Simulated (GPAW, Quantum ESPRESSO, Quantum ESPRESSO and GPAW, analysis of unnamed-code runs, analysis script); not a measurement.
**Do two programs agree on V_N in AlN (P6_3mc)? (Quantum ESPRESSO and GPAW)**

How far apart do two plane-wave programs put the levels and formation energies of V_N in AlN (P6_3mc)? Both take a cell of 72 host atoms with 1 N taken out.

Main program and level: Quantum ESPRESSO and GPAW; two programs on one cell.

## Step 1: The structure

The cell holds 71 atoms: 36 Al and 35 N. Its edges and angles: a = 9.345 Å, b = 9.345 Å, c = 9.978 Å, α = 90.0°, β = 90.0°, γ = 120.0°. It derives from AlN (space group P6_3mc). Nearest the centre at fractional (0.556, 0.444, 0.440): Al57 at 1.89 Å, Al26 at 1.89 Å, Al34 at 1.89 Å, Al33 at 1.90 Å, N59 at 3.08 Å, N63 at 3.08 Å, N32 at 3.08 Å, N28 at 3.08 Å.

Coordinates:

```
CELL_PARAMETERS angstrom
9.34497 0.00000 0.00000
-4.67248 8.09298 0.00000
0.00000 0.00000 9.97783
ATOMIC_POSITIONS crystal
Al 0.22222 0.11111 0.24956
Al 0.11111 0.22222 0.49956
N 0.22222 0.11111 0.44044
N 0.11111 0.22222 0.19044
Al 0.22222 0.11111 0.74956
Al 0.11111 0.22222 0.99956
N 0.22222 0.11111 0.94044
N 0.11111 0.22222 0.69044
Al 0.22222 0.44444 0.24956
Al 0.11111 0.55556 0.49956
N 0.22222 0.44444 0.44044
N 0.11111 0.55556 0.19044
Al 0.22222 0.44444 0.74956
Al 0.11111 0.55556 0.99956
N 0.22222 0.44444 0.94044
N 0.11111 0.55556 0.69044
Al 0.22222 0.77778 0.24956
Al 0.11111 0.88889 0.49956
N 0.22222 0.77778 0.44044
N 0.11111 0.88889 0.19044
Al 0.22222 0.77778 0.74956
Al 0.11111 0.88889 0.99956
N 0.22222 0.77778 0.94044
N 0.11111 0.88889 0.69044
Al 0.55556 0.11111 0.24956
Al 0.44444 0.22222 0.49956
N 0.55556 0.11111 0.44044
N 0.44444 0.22222 0.19044
Al 0.55556 0.11111 0.74956
Al 0.44444 0.22222 0.99956
N 0.55556 0.11111 0.94044
N 0.44444 0.22222 0.69044
Al 0.55556 0.44444 0.24956
Al 0.44444 0.55556 0.49956
N 0.44444 0.55556 0.19044
Al 0.55556 0.44444 0.74956
Al 0.44444 0.55556 0.99956
N 0.55556 0.44444 0.94044
N 0.44444 0.55556 0.69044
Al 0.55556 0.77778 0.24956
Al 0.44444 0.88889 0.49956
N 0.55556 0.77778 0.44044
N 0.44444 0.88889 0.19044
Al 0.55556 0.77778 0.74956
Al 0.44444 0.88889 0.99956
N 0.55556 0.77778 0.94044
N 0.44444 0.88889 0.69044
Al 0.88889 0.11111 0.24956
Al 0.77778 0.22222 0.49956
N 0.88889 0.11111 0.44044
N 0.77778 0.22222 0.19044
Al 0.88889 0.11111 0.74956
Al 0.77778 0.22222 0.99956
N 0.88889 0.11111 0.94044
N 0.77778 0.22222 0.69044
Al 0.88889 0.44444 0.24956
Al 0.77778 0.55556 0.49956
N 0.88889 0.44444 0.44044
N 0.77778 0.55556 0.19044
Al 0.88889 0.44444 0.74956
Al 0.77778 0.55556 0.99956
N 0.88889 0.44444 0.94044
N 0.77778 0.55556 0.69044
Al 0.88889 0.77778 0.24956
Al 0.77778 0.88889 0.49956
N 0.88889 0.77778 0.44044
N 0.77778 0.88889 0.19044
Al 0.88889 0.77778 0.74956
Al 0.77778 0.88889 0.99956
N 0.88889 0.77778 0.94044
N 0.77778 0.88889 0.69044
```

The host's dielectric constants go in as inputs: (4.51, 4.51, 4.73) along x, y and z for the electrons alone, (8.19, 8.19, 9.69) along x, y and z with the ions, from a response run on this crystal (DFPT, PBEsol, ph.x of Quantum ESPRESSO) at that run's own cell.

The cell's shortest repeat is 9.3 Å.

## Step 2: Quantum ESPRESSO: the charge states

Each charge needs its own total energy at its own relaxed structure. The first state starts from small random displacements of the atoms near the defect, and the others from the structure of a charge already relaxed. A uniform background keeps charged cells neutral.

Method: Quantum ESPRESSO plane-wave DFT, PBEsol, GBRV 1.5 PBEsol potentials. One state in full; the table below says how the others differ.

pw.in

```
&CONTROL
  calculation = 'relax'
  prefix = 'pwscf'
  outdir = './tmp'
  pseudo_dir = './pseudo'
  tprnfor = .true.
  disk_io = 'low'
  nstep = 70
  forc_conv_thr = 0.00078
  etot_conv_thr = 0.0001
/
&SYSTEM
  ibrav = 0
  nat = 71
  ntyp = 2
  ecutwfc = 40
  ecutrho = 324
  nbnd = 146
  occupations = 'smearing'
  smearing = 'fd'
  degauss = 0.00073499
  tot_charge = -1
  nosym = .true.
/
&ELECTRONS
  conv_thr = 7d-08
  electron_maxstep = 100
  mixing_beta = 0.5
/
&IONS
  ion_dynamics = 'bfgs'
/
ATOMIC_SPECIES
Al    26.9815 al_pbesol_v1.uspp.F.UPF
N     14.0070 n_pbesol_v1.2.uspp.F.UPF
CELL_PARAMETERS angstrom
   9.3449669907   -0.0000000009    0.0000000000
  -4.6724836458    8.0929788935    0.0000000000
   0.0000000000    0.0000000000    9.9778323650
ATOMIC_POSITIONS crystal
Al     0.2222222234    0.1111111100    0.2495607639
Al     0.1111111100    0.2222222234    0.4995607639
N      0.2283200742    0.1135510421    0.4398704211
[... 22 atom lines left out ...]
Al     0.4438832293    0.2268479324    0.5015072610
N      0.5519090733    0.1135666094    0.4398872837
N      0.4442766252    0.2262934616    0.1872851684
[... 4 atom lines left out ...]
Al     0.5568878174    0.4472801247    0.2451093889
Al     0.4419462839    0.5570213609    0.4957475925
[... 1 atom line left out ...]
Al     0.5592784636    0.4503587699    0.7483018619
[... 2 atom lines left out ...]
N      0.4477719300    0.5528417435    0.6914481481
[... 17 atom lines left out ...]
Al     0.7765141496    0.5533320056    0.5042339129
[... 1 atom line left out ...]
N      0.7756401334    0.5518998306    0.1944684978
[... 3 atom lines left out ...]
N      0.7802415039    0.5613766377    0.6888132129
[... 2 atom lines left out ...]
N      0.8879097103    0.7722897191    0.4388377803
[... 4 atom lines left out ...]
N      0.7777777767    0.8888888900    0.6904392361
K_POINTS crystal
1
0.25 0.25 0.25 1.0
```

pp_potential.in

```
&INPUTPP
  prefix = 'pwscf'
  outdir = './tmp'
  filplot = 'potential.dat'
  plot_num = 11
/
&PLOT
  nfile = 1
  filepp(1) = 'potential.dat'
  iflag = 3
  output_format = 6
  fileout = 'potential.cube'
/
```

On the command line:

```sh
$ OMP_NUM_THREADS=1 mpirun -n 4 pw.x -in pw.in > pw.out
$ OMP_NUM_THREADS=1 mpirun -n 4 pp.x -in pp_potential.in > pp_potential.out
```

Output:

```text
[shortened: banners, details of potentials and solvers, and blank lines are left out]
     bravais-lattice index     =            0
     lattice parameter (alat)  =      17.6594  a.u.
     unit-cell volume          =    5092.3587 (a.u.)^3
     number of atoms/cell      =           71
     number of atomic types    =            2
     number of electrons       =       284.00
     number of Kohn-Sham states=          146
     kinetic-energy cutoff     =      40.0000  Ry
     charge density cutoff     =     324.0000  Ry
     scf convergence threshold =      7.0E-08
     mixing beta               =       0.5000
     number of iterations used =            8  plain     mixing
     energy convergence thresh.=      1.0E-04
     force convergence thresh. =      7.8E-04
     Exchange-correlation= SLA  PW   PSX  PSC
                           (   1   4  10   8   0   0   0)
     nstep                     =           70
     crystal axes: (cart. coord. in units of alat)
[...]
total energy              =    -949.75569702 Ry
     estimated scf accuracy    <          7.7E-10 Ry
     iteration #  7     ecut=    40.00 Ry     beta= 0.50
[...]
k = 0.2500 0.4330 0.2341 ( 21770 PWs)   bands (ev):
    -7.9814  -7.6813  -7.6071  -7.5081  -7.2488  -7.1322  -6.8214  -6.7858
[...]
the Fermi energy is    10.5664 ev
!    total energy              =    -949.75569702 Ry
     estimated scf accuracy    <          1.3E-10 Ry
[...]
convergence has been achieved in   7 iterations
     Forces acting on atoms (cartesian axes, Ry/au):
     atom    1 type  1   force =     0.00029357    0.00033151   -0.00005277
[...]
Total force =     0.003311     Total SCF correction =     0.000020
[...]
bfgs converged in  26 scf cycles and  25 bfgs steps
[...]
End of BFGS Geometry Optimization
     Final energy             =    -949.7556970152 Ry
[...]
ATOMIC_POSITIONS (crystal)
Al               0.2202253165        0.1076311732        0.2491357681
[...]
JOB DONE.
```

Elapsed: 20 min, on 4 MPI ranks of Arm Neoverse V1, shared host; peak memory 1.7 GiB; 80 min of CPU time.

The runs, on 4 MPI ranks of Arm Neoverse V1, shared host:

```csv
charge,moment held (μB),k-points,occupations,outcome,force calls,largest force component (eV/Å),time
−1,no spin,"one point at (¼, ¼, ¼)",fixed,not converged,-,-,6.1 min
−1,no spin,"one point at (¼, ¼, ¼)",0.01 eV wide,converged,26,0.019,20 min
+1,no spin,"one point at (¼, ¼, ¼)",fixed,converged,16,0.018,11 min
+3,no spin,"one point at (¼, ¼, ¼)",fixed,converged,18,0.019,13 min
+2,1,"one point at (¼, ¼, ¼)",fixed,converged,16,0.019,23 min
0,1,"one point at (¼, ¼, ¼)",fixed,converged,15,0.014,21 min
```

## Step 3: GPAW: the charge states

Each charge needs its own total energy at its own relaxed structure. GPAW starts from the structures that Quantum ESPRESSO relaxed in the same cell. A uniform background keeps charged cells neutral.

Method: GPAW plane-wave PAW DFT, PBEsol. One state in full; the table below says how the others differ.

run.py

```python
import numpy as np
from ase.io import read, write
from ase.parallel import parprint, world
from gpaw import GPAW, PW
from gpaw import setup_paths
from ase.optimize import BFGS

setup_paths.insert(0, '.')
atoms = read('POSCAR')
calc = GPAW(mode=PW(550),
            xc='PBEsol',
            kpts=[[0.25, 0.25, 0.25]],
            charge=-1,
            occupations={'name': 'fermi-dirac', 'width': 0.01},
            nbands=150,
            convergence={'density': 1e-05, 'forces': 0.001},
            maxiter=150,
            symmetry='off',
            txt='gpaw.txt')
atoms.calc = calc
opt = BFGS(atoms, trajectory='relax.traj', logfile='-')
done = opt.run(fmax=0.02, steps=80)
parprint('Converged:', done)
energy = atoms.get_potential_energy()
forces = atoms.get_forces()
parprint(f'Energy: {energy:.6f} eV, largest force {np.linalg.norm(forces, axis=1).max():.4f} eV/A')
calc.write('gs.gpw')
write('final.xyz', atoms)
for s in range(calc.get_number_of_spins()):
    parprint('Levels (eV), spin', s, calc.get_eigenvalues(kpt=0, spin=s)[-16:].round(3))
field = calc.get_electrostatic_potential()
if world.rank == 0:
    np.save('potential.npy', field)
field = calc.get_pseudo_density()
if world.rank == 0:
    np.save('density.npy', field)
```

POSCAR

```
Al N  Al N  Al N  Al N  Al N  Al N  Al N  Al N  Al N  Al N  Al N  Al N  Al N  Al N  Al N  Al N  Al N  Al N 
 1.0000000000000000
     9.3449669903622752   -0.0000000007526565    0.0000000000000000
    -4.6724836453524281    8.0929788937138198    0.0000000000000000
    -0.0000000000000000   -0.0000000000000000    9.9778323648025804
 Al  N   Al  N   Al  N   Al  N   Al  N   Al  N   Al  N   Al  N   Al  N   Al  N   Al  N   Al  N   Al  N   Al  N   Al  N   Al  N   Al  N   Al  N  
   2   2   2   2   2   2   2   2   2   2   2   2   2   2   2   2   2   1   2   2   2   2   2   2   2   2   2   2   2   2   2   2   2   2   2   2
Direct
  0.2202253164785865  0.1076311732160173  0.2491357680894173
  0.1132727569209492  0.2238498978594765  0.4988277512886388
[... 8 atom lines left out ...]
  0.2314583282917432  0.4483718990812426  0.4440672165362066
[... 14 atom lines left out ...]
  0.4460930444319443  0.2319651096368148  0.4806202284875913
  0.5547543897541247  0.1098937237676529  0.4392025725387695
[... 4 atom lines left out ...]
  0.4479920480198860  0.2292025255246898  0.6799270033050558
  0.5401165941415800  0.4210780289298660  0.2554623861319428
  0.4692015181015773  0.5627148908876494  0.5047015888514566
  0.4454259507885460  0.5514855965099014  0.1916231359266035
  0.5598152052050919  0.4506015053280689  0.7445724465054157
[... 2 atom lines left out ...]
  0.4429631564268580  0.5590740765558869  0.6964269203335792
[... 17 atom lines left out ...]
  0.7665679421533085  0.5671352275053226  0.5085516795455978
  0.8824749452660692  0.4491533309800039  0.4439291227590867
  0.7690128483581696  0.5497798301312162  0.1938015354297453
[... 11 atom lines left out ...]
  0.7790921317642540  0.8901226020698628  0.6917817601488833
```

On the command line:

```sh
$ gpaw-setup -f PBEsol Al N
$ OMP_NUM_THREADS=1 mpirun -n 4 gpaw python run.py > stdout
```

Output:

```text
[shortened: banners, details of potentials and solvers, and blank lines are left out]
Input parameters:
  mode=PW(ecut=550.0),
  charge=-1,
  convergence={'density': 1e-05, 'forces': 0.001},
  kpts=KPoints(kpts=array([[0.25, 0.25, 0.25]])),
  maxiter=150,
  nbands=150,
  occupations=Occupations(name='fermi-dirac', width=0.01),
  symmetry=Symmetry(point_group=False, time_reversal=False),
  xc=XC(name='PBEsol')
Atoms  # Å, Bohr magnetons
|    | symbol |         x |        y |         z |    initial magnetic moments |
|  0 |     Al |  1.555093 | 0.871057 |  2.485835 | ( 0.0000,  0.0000,  0.0000) |
[...]
Unit cell  # Å
| periodic |         x |         y |        z |  lengths |     angles |
|      yes |  9.344967 | -0.000000 | 0.000000 | 9.344967 |  90.000000 |
|      yes | -4.672484 |  8.092979 | 0.000000 | 9.344967 |  90.000000 |
|      yes | -0.000000 | -0.000000 | 9.977832 | 9.977832 | 120.000001 |
Number of symmetries: 1
[...]
Fermi level: 9.352
[...]
| band index |      eig [eV] | occ [0-2] |
|          0 |        -8.932 |     2.000 |
[...]
Gap: 0.924 eV
[...]
Forces  # eV/Ang
|        x |        y |        z |
|  0.00286 |  0.01231 | -0.00532 |  # Al   0
[...]
SCF iterations
|iter     | |      energy | eigst |  dens |force |
[...]
Converged in 7 steps
[...]
Energy contributions relative to reference atoms: (reference = -288903.551307)
Energy contributions:
  Kinetic:         562.244967
  Coulomb:        -455.295520
  Zero:             -1.784534
  External:          0.000000
  Xc:             -633.177396
  Entropy:          -0.000000
[...]
Free energy:    -528.012482
  Extrapolated:   -528.012482
[...]
Fermi level: 9.352
[...]
| band index |      eig [eV] | occ [0-2] |
|          0 |        -8.930 |     2.000 |
[...]
Gap: 0.932 eV
[...]
Forces  # eV/Ang
|        x |        y |        z |
|  0.00373 | -0.00071 |  0.00010 |  # Al   0
[key lines of the parts left out:]
dipole moment: (-2.457086, -4.237717, 75.971432)  # |e|*Ang
```

The runs, on 4 MPI ranks of Arm Neoverse V1, shared host:

```csv
charge,moment held (μB),k-points,occupations,outcome,force calls,largest force component (eV/Å)
−1,no spin,"one point at (¼, ¼, ¼)",0.01 eV wide,converged,6,0.011
+1,no spin,"one point at (¼, ¼, ¼)",0.001 eV wide,converged,4,0.017
+3,no spin,"one point at (¼, ¼, ¼)",0.001 eV wide,converged,5,0.013
+2,1,"one point at (¼, ¼, ¼)",0.001 eV wide,converged,4,0.017
0,1,"one point at (¼, ¼, ¼)",0.001 eV wide,converged,3,0.015
```

## Step 4: Corrections

A charged cell interacts with its periodic copies and the background. The energy of a point charge, screened by the host's static dielectric constant, removes the leading part. The potential at far atoms (Gaussian weight of 0.7 Å), less the host's and less the model's, gives a shift, which enters times the charge. Each program has its own host run, band edges and elemental references.

Quantum ESPRESSO, by state, in eV:

```csv
charge,moment (μB),"energy over the host, electrons at the valence top",point-charge term,shift at far sites,its spread,correction
−1,0,282.777,0.261,-0.052,0.036,0.313
+1,0,276.125,0.261,-0.130,0.023,0.131
+3,0,274.569,2.348,-0.298,0.127,1.454
+2,1,275.474,1.044,-0.207,0.064,0.630
0,1,279.438,0.000,-0.088,0.017,0.000
```

GPAW, by state, in eV:

```csv
charge,moment (μB),"energy over the host, electrons at the valence top",point-charge term,shift at far sites,its spread,correction
−1,0,17.663,0.261,-0.040,0.038,0.301
+1,0,11.030,0.261,-0.119,0.022,0.142
+3,0,9.527,2.348,-0.291,0.125,1.475
+2,1,10.408,1.044,-0.198,0.063,0.648
0,1,14.332,0.000,-0.078,0.017,0.000
```

## Step 5: Side by side

Gap and levels in eV, each from its own valence top; in brackets without the correction:

```csv
program,gap,(+3/+2),(+2/+1),(+1/0),(0/−1)
Quantum ESPRESSO,4.075,0.081 (0.905),0.152 (0.651),3.182 (3.313),3.651 (3.338)
GPAW,4.046,0.055 (0.881),0.117 (0.622),3.160 (3.302),3.632 (3.331)
```

Formation energies in eV, Fermi level at the valence top, the exchanged atoms taken from or given to their elements:

```csv
charge,Quantum ESPRESSO,GPAW,difference
+3,2.721,2.647,-0.074
+2,2.803,2.701,-0.102
+1,2.955,2.818,-0.137
0,6.137,5.977,-0.160
−1,9.788,9.609,-0.179
```

## Step 6: Summary of results

- difference in the gap: 0.029 eV
- largest difference in a level: 0.035 eV
- largest difference in a formation energy: 0.179 eV

In words: The corrected levels differ by at most 0.035 eV, at (+2/+1), the gaps by 0.029 eV and the formation energies by 0.179 eV. Quantum ESPRESSO gives (+1/0) at 3.18 and (0/−1) at 3.65 eV above the valence top and, in doubt (see the remarks), (+3/+2) at 0.08 and (+2/+1) at 0.15 eV, in a gap of 4.08 eV (charges −1 to +3 were run). GPAW gives (+1/0) at 3.16 and (0/−1) at 3.63 eV above the valence top and, in doubt (see the remarks), (+3/+2) at 0.05 and (+2/+1) at 0.12 eV, in a gap of 4.05 eV (charges −1 to +3 were run). From the first structures the second relaxations gained at most 0.002 eV. The remarks that follow take the numbers of Quantum ESPRESSO. (+3/+2) lies within 0.15 eV of a band edge, inside the error of the method. At this k-point the host supercell misses the unit cell's energy on a dense mesh by 0.016 eV an atom, so the levels may move on a mesh. The largest move off an ideal site is 0.1 Å at charge +1 and 0.6 Å at +3; each charge was relaxed from one start, so a lower structure may have been missed. The potential shift scatters over the far sites; times the charge that is up to 0.38 eV, a measure of how far the corrections hold. Under Al-rich conditions the lowest formation energy of the charges run is negative for Fermi levels from 0.00 to 0.09 eV. The elemental reference is the N2 molecule, taken at 0 K, with no correction of the binding and no zero-point energy. Core time for the states listed: 6.3 h with Quantum ESPRESSO, the first from displaced ideal sites and the others chained to it, on shared hosts. Agreement tests the programs, not the model: both share the functional, the cell, the sampling and the correction. Limits: one k-point off the zone centre stands for the whole zone; PBEsol makes the gap too small and tends to spread out bound carriers.

[Logs are printed without paths, hosts, clocks, repeated set-up lines and the standing remarks that a program may print on its own settings, such as how far it seeks lower states.]

[Hosts, paths, dates, database ids (printed as entryN), source tags and the programs' standing remarks are cut or masked in the printed files.]

[Where a table of states has a column of steps, it counts the stored structures, which are thinned; the runs took as many ionic steps or more.]

[For some hosts the program warned that the k-mesh of the response run may be too coarse for force constants and the static dielectric constant; such warnings are not shown here.]

[This study's Quantum ESPRESSO runs used version 7.5.]
